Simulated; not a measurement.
## GaN (F-43m): Sb_N, q = −1

How does the lattice of GaN (F-43m) respond to Sb_N at charge −1, and which states lie at the filling edge? The model is a cell of 54 host atoms with 1 N taken out and 1 Sb put in.

Program: an electronic-structure code. Level of theory: plane-wave PAW DFT, r2SCAN; relaxation and single points of a defect supercell at fixed charge in a uniform background. Results are calculated unless marked as measured.

### Step 1. Set-up

The cell holds 54 atoms: 27 Ga, 26 N and 1 Sb. Its edges and angles: a = 9.542 Å, b = 9.542 Å, c = 9.542 Å, α = 60.0°, β = 60.0°, γ = 60.0°. It derives from GaN (space group F-43m). Nearest the centre at fractional (0.417, 0.417, 0.417): Sb28 at 0.00 Å, Ga29 at 1.95 Å, Ga45 at 1.95 Å, Ga33 at 1.95 Å, Ga27 at 1.95 Å, N46 at 3.18 Å, N34 at 3.18 Å, N16 at 3.18 Å. The cell carries charge −1.

Structure file:

```xyz
54
Lattice="0.0000 6.7473 6.7473 6.7473 0.0000 6.7473 6.7473 6.7473 0.0000" Properties=species:S:1:pos:R:3 pbc="T T T"
Ga    0.0000    0.0000    0.0000
N     1.1245    1.1245    1.1245
Ga    2.2491    2.2491    0.0000
N     3.3736    3.3736    1.1245
Ga    4.4982    4.4982    0.0000
N     5.6227    5.6227    1.1245
Ga    2.2491    0.0000    2.2491
N     3.3736    1.1245    3.3736
Ga    4.4982    2.2491    2.2491
N     5.6227    3.3736    3.3736
Ga    6.7473    4.4982    2.2491
N     7.8718    5.6227    3.3736
Ga    4.4982    0.0000    4.4982
N     5.6227    1.1245    5.6227
Ga    6.7473    2.2491    4.4982
N     7.8718    3.3736    5.6227
Ga    8.9964    4.4982    4.4982
N    10.1209    5.6227    5.6227
Ga    0.0000    2.2491    2.2491
N     1.1245    3.3736    3.3736
Ga    2.2491    4.4982    2.2491
N     3.3736    5.6227    3.3736
Ga    4.4982    6.7473    2.2491
N     5.6227    7.8718    3.3736
Ga    2.2491    2.2491    4.4982
N     3.3736    3.3736    5.6227
Ga    4.4982    4.4982    4.4982
Sb    5.6227    5.6227    5.6227
Ga    6.7473    6.7473    4.4982
N     7.8718    7.8718    5.6227
Ga    4.4982    2.2491    6.7473
N     5.6227    3.3736    7.8718
Ga    6.7473    4.4982    6.7473
N     7.8718    5.6227    7.8718
Ga    8.9964    6.7473    6.7473
N    10.1209    7.8718    7.8718
Ga    0.0000    4.4982    4.4982
N     1.1245    5.6227    5.6227
Ga    2.2491    6.7473    4.4982
N     3.3736    7.8718    5.6227
Ga    4.4982    8.9964    4.4982
N     5.6227   10.1209    5.6227
Ga    2.2491    4.4982    6.7473
N     3.3736    5.6227    7.8718
Ga    4.4982    6.7473    6.7473
N     5.6227    7.8718    7.8718
Ga    6.7473    8.9964    6.7473
N     7.8718   10.1209    7.8718
Ga    4.4982    4.4982    8.9964
N     5.6227    5.6227   10.1209
Ga    6.7473    6.7473    8.9964
N     7.8718    7.8718   10.1209
Ga    8.9964    8.9964    8.9964
N    10.1209   10.1209   10.1209
```

The host's dielectric constants go in as inputs: 6.00 for the electrons alone, 10.56 with the ions, computed on the host (DFPT, PBEsol, on the r2SCAN cell), and a cell off the functional's own equilibrium shifts the ionic part.

The cell's shortest repeat is 9.5 Å.

The run is spin-polarised, with the moment locked to 1 μB.

### Step 2. Relaxation, r2SCAN

Random displacements of about 0.05 Å break the site symmetry at the start, so that the relaxation can reach a distorted minimum if there is one. Forces are taken on a 2×2×2 shifted mesh. The cell holds 1 electron more than the neutral one, with a uniform background that keeps it neutral on the whole. The electron count is odd, so at least one spin is unpaired; this run locks the moment at 1 μB.

qm1_M1.relax/input.yaml

```yaml
crystal:
  lattice:
    - [0.0, 6.74729083, 6.74729083]
    - [6.74729083, 0.0, 6.74729083]
    - [6.74729083, 6.74729083, 0.0]
  atoms:
    - { symbol: Ga, position: [0.0, 0.0, 0.0] }
    - { symbol: "N", position: [0.08333333, 0.08333333, 0.08333333] }
    - { symbol: Ga, position: [0.0, 0.0, 0.33333333] }
    - { symbol: "N", position: [0.08333333, 0.08333333, 0.41666667] }
    - { symbol: Ga, position: [0.0, 0.0, 0.66666667] }
    - { symbol: "N", position: [0.08333333, 0.08333333, 0.75] }
    - { symbol: Ga, position: [0.0, 0.33333333, 0.0] }
    - { symbol: "N", position: [0.08333333, 0.41666667, 0.08333333] }
    - { symbol: Ga, position: [0.0, 0.33333333, 0.33333333] }
    - { symbol: "N", position: [0.08333333, 0.41666667, 0.41666667] }
    - { symbol: Ga, position: [0.0, 0.33333333, 0.66666667] }
    - { symbol: "N", position: [0.08333333, 0.41666667, 0.75] }
    - { symbol: Ga, position: [0.0, 0.66666667, 0.0] }
    - { symbol: "N", position: [0.08333333, 0.75, 0.08333333] }
    - { symbol: Ga, position: [0.0, 0.66666667, 0.33333333] }
    - { symbol: "N", position: [0.08333333, 0.75, 0.41666667] }
    - { symbol: Ga, position: [0.0, 0.66666667, 0.66666667] }
    - { symbol: "N", position: [0.08333333, 0.75, 0.75] }
    - { symbol: Ga, position: [0.33333333, 0.0, 0.0] }
    - { symbol: "N", position: [0.41666667, 0.08333333, 0.08333333] }
    - { symbol: Ga, position: [0.33333333, 0.0, 0.33333333] }
    - { symbol: "N", position: [0.41666667, 0.08333333, 0.41666667] }
    - { symbol: Ga, position: [0.33333333, 0.0, 0.66666667] }
    - { symbol: "N", position: [0.41666667, 0.08333333, 0.75] }
    - { symbol: Ga, position: [0.33333333, 0.33333333, 0.0] }
    - { symbol: "N", position: [0.41666667, 0.41666667, 0.08333333] }
    - { symbol: Ga, position: [0.33333333, 0.33333333, 0.33333333] }
    - { symbol: Sb, position: [0.41666667, 0.41666667, 0.41666667] }
    - { symbol: Ga, position: [0.33333333, 0.33333333, 0.66666667] }
    - { symbol: "N", position: [0.41666667, 0.41666667, 0.75] }
    - { symbol: Ga, position: [0.33333333, 0.66666667, 0.0] }
    - { symbol: "N", position: [0.41666667, 0.75, 0.08333333] }
    - { symbol: Ga, position: [0.33333333, 0.66666667, 0.33333333] }
    - { symbol: "N", position: [0.41666667, 0.75, 0.41666667] }
    - { symbol: Ga, position: [0.33333333, 0.66666667, 0.66666667] }
    - { symbol: "N", position: [0.41666667, 0.75, 0.75] }
    - { symbol: Ga, position: [0.66666667, 0.0, 0.0] }
    - { symbol: "N", position: [0.75, 0.08333333, 0.08333333] }
    - { symbol: Ga, position: [0.66666667, 0.0, 0.33333333] }
    - { symbol: "N", position: [0.75, 0.08333333, 0.41666667] }
    - { symbol: Ga, position: [0.66666667, 0.0, 0.66666667] }
    - { symbol: "N", position: [0.75, 0.08333333, 0.75] }
    - { symbol: Ga, position: [0.66666667, 0.33333333, 0.0] }
    - { symbol: "N", position: [0.75, 0.41666667, 0.08333333] }
    - { symbol: Ga, position: [0.66666667, 0.33333333, 0.33333333] }
    - { symbol: "N", position: [0.75, 0.41666667, 0.41666667] }
    - { symbol: Ga, position: [0.66666667, 0.33333333, 0.66666667] }
    - { symbol: "N", position: [0.75, 0.41666667, 0.75] }
    - { symbol: Ga, position: [0.66666667, 0.66666667, 0.0] }
    - { symbol: "N", position: [0.75, 0.75, 0.08333333] }
    - { symbol: Ga, position: [0.66666667, 0.66666667, 0.33333333] }
    - { symbol: "N", position: [0.75, 0.75, 0.41666667] }
    - { symbol: Ga, position: [0.66666667, 0.66666667, 0.66666667] }
    - { symbol: "N", position: [0.75, 0.75, 0.75] }
  host:
    repeats: [3, 3, 3]
    atoms:
      - { symbol: Ga, position: [0.0, 0.0, 0.0] }
      - { symbol: "N", position: [0.25, 0.25, 0.25] }
total_charge: -1
basis:
  ecutwfc: 500
  xc_grid: 2
hamiltonian:
  xc: r2scan
  pseudopotentials: { kind: paw, paw: { folder: soft_1 } }
kpoints:
  mp_grid: { grid: [2, 2, 2], shift: [0.5, 0.5, 0.5] }
magnetization:
  spin_polarized: true
  initial_magnetization: 1
  spin_locking: { lock_magnetization: hard }
scf:
  occupations: { method: fixed }
  max_iter: 60
output:
  forces: true
  charged_corrections:
    epsilon: 6.0
    static_epsilon: 10.56
    defect_position: [0.416667, 0.416667, 0.416667]
relax:
  f_tol: 0.02
  max_steps: 80
  random_displacement: { amplitude: 0.05, seed: 7313 }
checkpoint:
  write: "../qm1_M1.relax.run"
  compress: false
  write_wavefunctions: true
  write_every: 100000
```

The run is started by

```bash
> dft run input.yaml --threads 4 --pin off --max-ram 15073MiB --backend cpu --events-out ev --progress --plain --runs-dir out
```

Numbers of over 12 decimals in the logs are rounded to 6 here.

What it wrote:

```text
[... repeated set-up lines and file paths are left out, and long positions are rounded to six places ...]
Warning: This run holds its total moment fixed (magnetization.spin_locking.lock_magnetization: hard) and mixes its density by anderson or broyden (scf.mixing.algorithm, typed or taken by auto). [...]
Engine: dft, aarch64-unknown-linux-gnu
Pseudopotentials: kind: paw
Pseudopotential: Ga, paw, valence charge 13, recommended cutoff 500 eV (meta_gga), soft_1/Ga.paw
Pseudopotential: N, paw, valence charge 5, recommended cutoff 500 eV (meta_gga), soft_1/N.paw
Pseudopotential: Sb, paw, valence charge 15, recommended cutoff 500 eV (meta_gga), soft_1/Sb.paw
Functional definition: r2SCAN
  parameter k0 = 0.174
  parameter k1 = 0.065
  parameter a1 = 4.9479
  exchange = r2scan_x(k0 = k0, k1 = k1, a1 = a1)
  correlation = r2scan_c
Crystal: 54 atoms, lattice volume = 614.353 Å³
Basis set: ecut = 500 eV, 15593 PW (Γ), exchange–correlation on 144×144×144 points (8 copies of the dense FFT grid, shifted against one another)
Bands: 303, of which v1, the nominal top of the filled ones, is band 249 counted from 1 (248 counted from 0)
Symmetry: 1 space group operations
k-points: 4 of 8 (time reversal used)
Non-local potential: Ga, projectors of the file, l = 0: 2, l = 1: 2, l = 2: 3, l = 3: 1
Non-local potential: N, projectors of the file, l = 0: 2, l = 1: 2, l = 2: 1
Non-local potential: Sb, projectors of the file, l = 0: 2, l = 1: 2, l = 2: 2, l = 3: 1
PAW form: soft (Blöchl's): semilocal exchange-correlation on the pseudo side does not see the compensation charge
PAW frozen core: Ga, regenerated for the run's functional (the file was generated under x = pbe(κ = 0.804, μ = 0.219515), c = pbe(β = 0.066725))
PAW frozen core: N, regenerated for the run's functional (the file was generated under x = pbe(κ = 0.804, μ = 0.219515), c = pbe(β = 0.066725))
PAW frozen core: Sb, regenerated for the run's functional (the file was generated under x = pbe(κ = 0.804, μ = 0.219515), c = pbe(β = 0.066725))
PAW one-centre angular grid: Ga, 590 points (default); XC on 160 Gauss nodes
PAW one-centre angular grid: N, 302 points (default); XC on 160 Gauss nodes
PAW one-centre angular grid: Sb, 590 points (default); XC on 160 Gauss nodes
Initial density: superposition of atomic densities (chi_scale 0.1, normalization cell, long waves kept (reshape's long-wave potential 0.15 eV rms))
Starting moments: Σ|m| = 1 μB on 54 of 54 sites
Initial wavefunctions: pseudopotential atomic-orbital guess
Functional: x = r2scan, c = r2scan; τ floored in thin density (d = 2e-4 eV/Å³)
SCF iter   1: F=—  HF=-118853.115423 eV  |F-HF|=—  |Δ(HF+E_count)|=         —  Δρ=5.50e-2 (↑5.30e-2 ↓5.50e-2)  dr2=6.15e1  dr2_τ=1.92e0  dr2_m=2.63e-2  M=1.000 μB ∫|m|=1.035 μB  β_m=1.20  ethr=3.10e-3  ⟨swp⟩=4.8  Hψ=8207  notcnv=0  defer=409
preconditioner: auto → Resta (q_TF=auto, 2.634 Å⁻¹)  ε∞=4.5  [insulator: Δε(μ)=0.409 eV  Ē_g=17.790 eV  n_scr=168 (ndim 8)  ℏωp=33.1 eV  f_vac=0.000  ε∞_Penn≈4.5]
spin=Collinear: Resta preconditioning applied to the charge; magnetization (m = ρ↑ − ρ↓) channel mixes plain (no charge-response kernel on spin).
SCF iter   2: F=—  HF=-118844.237998 eV  |F-HF|=—  |Δ(HF+E_count)|=    8.88e0  Δρ=3.46e-2 (↑3.46e-2 ↓3.41e-2)  dr2=2.18e1  dr2_τ=9.27e-2  dr2_m=9.10e-4  M=1.000 μB ∫|m|=1.074 μB  β_m=1.20  ethr=3.10e-3  ⟨swp⟩=2.0  Hψ=3918  notcnv=0  defer=401  κ⁻¹=1.0e0(r=1)
SCF iter   3: F=—  HF=-118843.201501 eV  |F-HF|=—  |Δ(HF+E_count)|=    1.04e0  Δρ=1.67e-2 (↑1.67e-2 ↓1.67e-2)  dr2=3.84e0  dr2_τ=2.18e-2  dr2_m=3.15e-3  M=1.000 μB ∫|m|=1.035 μB  β_m=1.20  ethr=3.10e-3  ⟨swp⟩=2.0  Hψ=3976  notcnv=0  defer=409  κ⁻¹=7.6e-2(r=2)
SCF iter   4: F=—  HF=-118843.319749 eV  |F-HF|=—  |Δ(HF+E_count)|=   1.18e-1  Δρ=9.56e-3 (↑9.56e-3 ↓9.48e-3)  dr2=1.29e0  dr2_τ=1.10e-2  dr2_m=2.39e-4  M=1.000 μB ∫|m|=1.019 μB  β_m=1.20  ethr=7.72e-4  ⟨swp⟩=2.2  Hψ=2282  notcnv=0  defer=418  κ⁻¹=1.3e-2(r=3)
SCF iter   5: F=—  HF=-118843.261868 eV  |F-HF|=—  |Δ(HF+E_count)|=   5.79e-2  Δρ=2.23e-3 (↑2.23e-3 ↓1.94e-3)  dr2=6.02e-2  dr2_τ=4.78e-4  dr2_m=1.23e-3  M=1.000 μB ∫|m|=1.031 μB  β_m=1.20  ethr=2.61e-4  ⟨swp⟩=2.6  Hψ=3797  notcnv=0  defer=419  κ⁻¹=2.8e-4(r=4)
SCF iter   6: F=—  HF=-118843.289289 eV  |F-HF|=—  |Δ(HF+E_count)|=   2.74e-2  Δρ=1.58e-3 (↑1.38e-3 ↓1.58e-3)  dr2=3.02e-2  dr2_τ=1.74e-4  dr2_m=1.67e-4  M=1.000 μB ∫|m|=1.028 μB  β_m=1.20  ethr=1.21e-5  ⟨swp⟩=2.6  Hψ=3904  notcnv=0  defer=420  κ⁻¹=2.2e-4(r=5)
SCF iter   7: F=—  HF=-118843.309720 eV  |F-HF|=—  |Δ(HF+E_count)|=   2.04e-2  Δρ=6.02e-4 (↑6.02e-4 ↓4.33e-4)  dr2=2.76e-3  dr2_τ=4.38e-5  dr2_m=3.06e-4  M=1.000 μB ∫|m|=1.030 μB  β_m=1.20  ethr=6.09e-6  ⟨swp⟩=2.6  Hψ=3994  notcnv=0  defer=420  κ⁻¹=8.2e-5(r=6)
SCF iter   8: F=—  HF=-118843.311225 eV  |F-HF|=—  |Δ(HF+E_count)|=   1.51e-3  Δρ=2.53e-4 (↑2.53e-4 ↓2.52e-4)  dr2=9.39e-4  dr2_τ=5.17e-6  dr2_m=1.76e-5  M=1.000 μB ∫|m|=1.026 μB  β_m=1.20  ethr=5.55e-7  ⟨swp⟩=2.0  Hψ=4338  notcnv=0  defer=420  κ⁻¹=1.6e-5(r=7)
SCF iter   9: F=—  HF=-118843.311209 eV  |F-HF|=—  |Δ(HF+E_count)|=   1.68e-5  Δρ=1.21e-4 (↑1.11e-4 ↓1.21e-4)  dr2=2.05e-4  dr2_τ=1.01e-6  dr2_m=3.63e-6  M=1.000 μB ∫|m|=1.026 μB  β_m=1.20  ethr=1.89e-7  ⟨swp⟩=2.0  Hψ=4049  notcnv=0  defer=420  κ⁻¹=4.7e-6(r=8)
[...]
relax step   5: F+E_penalty+E_count = -118855.82101701 eV  Δ(F+E_penalty+E_count) = -4.974e-3 eV  max|allowed force component| = 1.504e-2 eV/Å  Δτ_max = 0.0064 Å  (7 SCF iters, dr2 threshold 7.44e-7 eV, accepted)
[...]
relax step   6: F+E_penalty+E_count = -118855.82101706 eV  Δ(F+E_penalty+E_count) = -5.068e-8 eV  max|allowed force component| = 1.502e-2 eV/Å  Δτ_max = 0.0000 Å  (3 SCF iters, accepted)
NSCF: frozen V_eff on 4 k-points
the band table was solved once a step of the walk had ended and its energy, with any forces and stress, was formed, with the checks that follow a solve (9532 applications of the Hamiltonian). They found nothing against the state; [...]
iter 1 solved again at ethr=4.16e-12 eV; its pass at ethr=3.10e-3 eV (dr2=2.07e-8 eV) is discarded
SCF iter   1: F=—  HF=-118855.821017 eV  |F-HF|=—  |Δ(HF+E_count)|=         —  Δρ=9.20e-7 (↑8.39e-7 ↓9.20e-7)  dr2=2.07e-8  dr2_τ=9.57e-11  dr2_m=4.01e-10  M=1.000 μB ∫|m|=1.060 μB  β_m=1.20  ethr=4.16e-12  ⟨swp⟩=2.0  Hψ=8658  notcnv=0
SCF iter   2: F=-118855.821017 eV  HF=-118855.821017 eV  |F-HF|=4.50e-9  |Δ(HF+E_count)|=   3.99e-9  Δρ=6.85e-7 (↑6.85e-7 ↓6.62e-7)  dr2=1.34e-8  dr2_τ=3.69e-11  dr2_m=1.65e-11  M=1.000 μB ∫|m|=1.060 μB  ethr=4.16e-12  ⟨swp⟩=2.0  Hψ=4444  notcnv=0
SCF 7 converged in 2 iterations: F = -118855.821017 eV  dr2 = 1.34e-8
NSCF: frozen V_eff on 4 k-points
the band table was solved once a step of the walk had ended and its energy, with any forces and stress, was formed, with the checks that follow a solve (7205 applications of the Hamiltonian). They found nothing against the state; [...]
SCF converged after 2 iterations
Stability not checked: this state was not tested for a lower state beside it, because the mixer in use, unlike msr1, does not test its closes by its own steps (another_mixer; see scf.mixing.algorithm and scf.lower_state_search)
Magnetization: 1.0000 μB (249.0000 up, 248.0000 down)
Absolute magnetization: 1.0494 μB (∫|ρ↑−ρ↓|, with the PAW one-centre terms)
Spin contamination: 0.0013 ħ² per cell (⟨S²⟩ above its minimum at these occupations)
Per-site moments (μB) at R_I (Å): [(0.00204815, 0.801169), (0.023069, 0.801169), (0.00272127, 0.781836), [... 51 left out ...]
Free energy (F): -118855.821017 eV
Harris-Foulkes:  -118855.821017 eV  (|F-HF|=4.50e-9)
Internal energy: -118855.821017 eV  (E = F + TS)
E sigma→0 (E₀):  -118855.821017 eV
Fermi energy:    13.080173 (↑ 13.430513, ↓ 11.083902) eV
--- Per-component energies (eV) ---
  E_band       = -338.081521
  E_kinetic    = 6585.099234
  E_local      = -38909.750879  (includes V_loc(G=0)·N_el)
  E_nonlocal   = -1072.160245
  E_hartree    = 24614.537827
  E_xc         = -3186.596380
  E_vxc        = -3830.755681  (∫ρ·V_xc dr)
  E_paw        = -62252.590291  (= ΣΔE_a)
  E_vpaw       = -12548.698797  (= ΣTr[D̂ρ^β])
  E_aug_tail   = 0.000648  (compensation charges beyond the density's cutoff)
  E_vtau       = 209.109984  (kinetic-family band-sum trace: ∫τ·v_τ [+ j·A + Jᵃ·Aᵃ] dr)
  E_ewald      = -44616.465540
  E_core_change = -17.895392  (= ΣΔE_core)
  E_smearing   = -0.000000  (= −TS)
  E_closure    = 0.000000  (closes the sum)
  E_deformation_potential = -18.646595  (in the stress; not in F)
  Σ components = -118855.821017   (vs F -118855.821017, Δ=0.00e0)
--- Forces (eV/Å), atoms counted from 1 ---
  atom   1  Ga    -0.00133749    -0.00420419     0.00108858
  atom   2  N      0.00429163     0.00059824     0.00370885
  [... 9 atoms left out ...]
  atom  12  N      0.00109817     0.00733135    -0.00026091
  [... 3 atoms left out ...]
  atom  16  N      0.00254367     0.00129498     0.00411038
  [... 10 atoms left out ...]
  atom  27  Ga    -0.01190390    -0.00615435    -0.01030693
  atom  28  Sb     0.00814974    -0.00094318     0.01023258
  atom  29  Ga    -0.00894714    -0.00496544     0.00399363
  atom  30  N     -0.00344602    -0.00262084    -0.00368621
  [... 2 atoms left out ...]
  atom  33  Ga    -0.00955123     0.01075305    -0.01119683
  atom  34  N     -0.00160517    -0.00333135    -0.00121346
  [... 10 atoms left out ...]
  atom  45  Ga     0.00673582    -0.00295782    -0.00615347
  atom  46  N     -0.00479075     0.00146346    -0.00617108
  [... 8 atoms left out ...]
  max |Σ_I F_I| component: 4.40e-3 eV/Å
--- Charged-cell corrections in eV (Makov–Payne, q = -1.000 e, ε = 10.560) ---
  F (periodic)     = -118855.821017  (uncorrected; the corrections below are reported, never added to it)
  E_corr1          = +0.231646  (monopole, q²α_M/2εL)
  F Makov-Payne    = -118855.589371  (F + E_corr1; no measured alignment; for a localised charge, not one spread in a band: unchecked)
  no potential alignment in this run, which stands beside a crystal: run the host's input off dft write-host-input, and read the two finished runs by dft place-levels (neither reads a slab, a wire or a sheet, whose cell leaves a vacuum)
--- Band table (eV; the first three rows and the last of 8) ---
  k-point 0 ↑: bands = ["-16.9661", "-16.9648", "-16.9646", "-16.8885", [... 295 left out ...] "19.4751", "19.7802", "20.3145", "20.3157"]
  k-point 1 ↑: bands = ["-16.9661", "-16.9648", "-16.9646", "-16.8885", [... 295 left out ...] "19.3073", "19.4817", "19.7357", "19.9182"]
  [... further k-points left out ...]
--- Relaxed structure (6 steps of the walk, 6 accepted, 0 SCFs on fresh bases) ---
  F+E_penalty+E_count = -118855.82101706 eV   max|allowed force component| = 1.502e-2 eV/Å
  atoms:
    - { symbol: Ga, position: [0.000129, 0.000499, -0.000608] }
    - { symbol: N, position: [0.083229, 0.083602, 0.082477] }
    [... 9 atoms left out ...]
    - { symbol: N, position: [0.073354, 0.418607, 0.757162] }
    [... 3 atoms left out ...]
    - { symbol: N, position: [0.073417, 0.758314, 0.417403] }
    [... 10 atoms left out ...]
    - { symbol: Ga, position: [0.316917, 0.317414, 0.316227] }
    - { symbol: Sb, position: [0.416908, 0.417312, 0.416379] }
    - { symbol: Ga, position: [0.316778, 0.317231, 0.716424] }
    - { symbol: N, position: [0.418106, 0.418525, 0.757281] }
    [... 2 atoms left out ...]
    - { symbol: Ga, position: [0.316849, 0.717412, 0.316094] }
    - { symbol: N, position: [0.418073, 0.758435, 0.417338] }
    [... 10 atoms left out ...]
    - { symbol: Ga, position: [0.716946, 0.317290, 0.316102] }
    - { symbol: N, position: [0.757986, 0.418532, 0.417330] }
    [... 8 atoms left out ...]
```

The job ended after 14 min (4 threads of Arm Neoverse V1, shared host; peak memory 6.3 GiB; 56 min of CPU time).

Relaxation path:

```tsv
step	energy less that of the first step (eV)	largest force component (eV/Å)
1	0.0000	11.2432
2	-8.9488	4.2759
3	-12.3559	0.7883
4	-12.5047	0.1091
5	-12.5097	0.0150
6	-12.5097	0.0150
```

The atoms that moved most (Å, from the sites as typed, ahead of the random displacement, the mean shift of all atoms taken out):

```tsv
atom	dx	dy	dz	length
Ga29	0.226	0.225	-0.227	0.391
Ga33	0.225	-0.226	0.225	0.390
Ga45	-0.226	0.224	0.225	0.390
Ga27	-0.224	-0.225	-0.224	0.389
N12	0.060	-0.018	-0.061	0.087
N24	-0.018	0.060	-0.060	0.087
N30	0.060	0.060	0.016	0.087
N16	0.060	-0.061	-0.017	0.087
```

The largest force component ends at 0.0150 eV/Å, within the tolerance of 0.02 eV/Å. The energy fell by 12.51 eV, counted from the randomly displaced start.

Neighbours of Sb28 at the end:

```tsv
atom	distance (Å)
Ga45	2.338
Ga27	2.338
Ga29	2.338
Ga33	2.338
N22	3.264
N10	3.264
N30	3.264
N26	3.265
N24	3.265
N46	3.265
N12	3.265
N34	3.265
N40	3.266
N16	3.266
N32	3.267
N44	3.267
```

(Part 1 of 2 ends here.)

[Logs are printed without paths, hosts, clocks, repeated set-up lines and the standing remarks that a program may print on its own settings, such as how far it seeks lower states.]

[Hosts, paths, dates, database ids (printed as entryN), source tags and the programs' standing remarks are cut or masked in the printed files.]

[A defect's name tells the site on which it was built; relaxed atoms can leave that site.]

[For some hosts the program warned that the k-mesh of the response run may be too coarse for force constants and the static dielectric constant; such warnings are not shown here.]
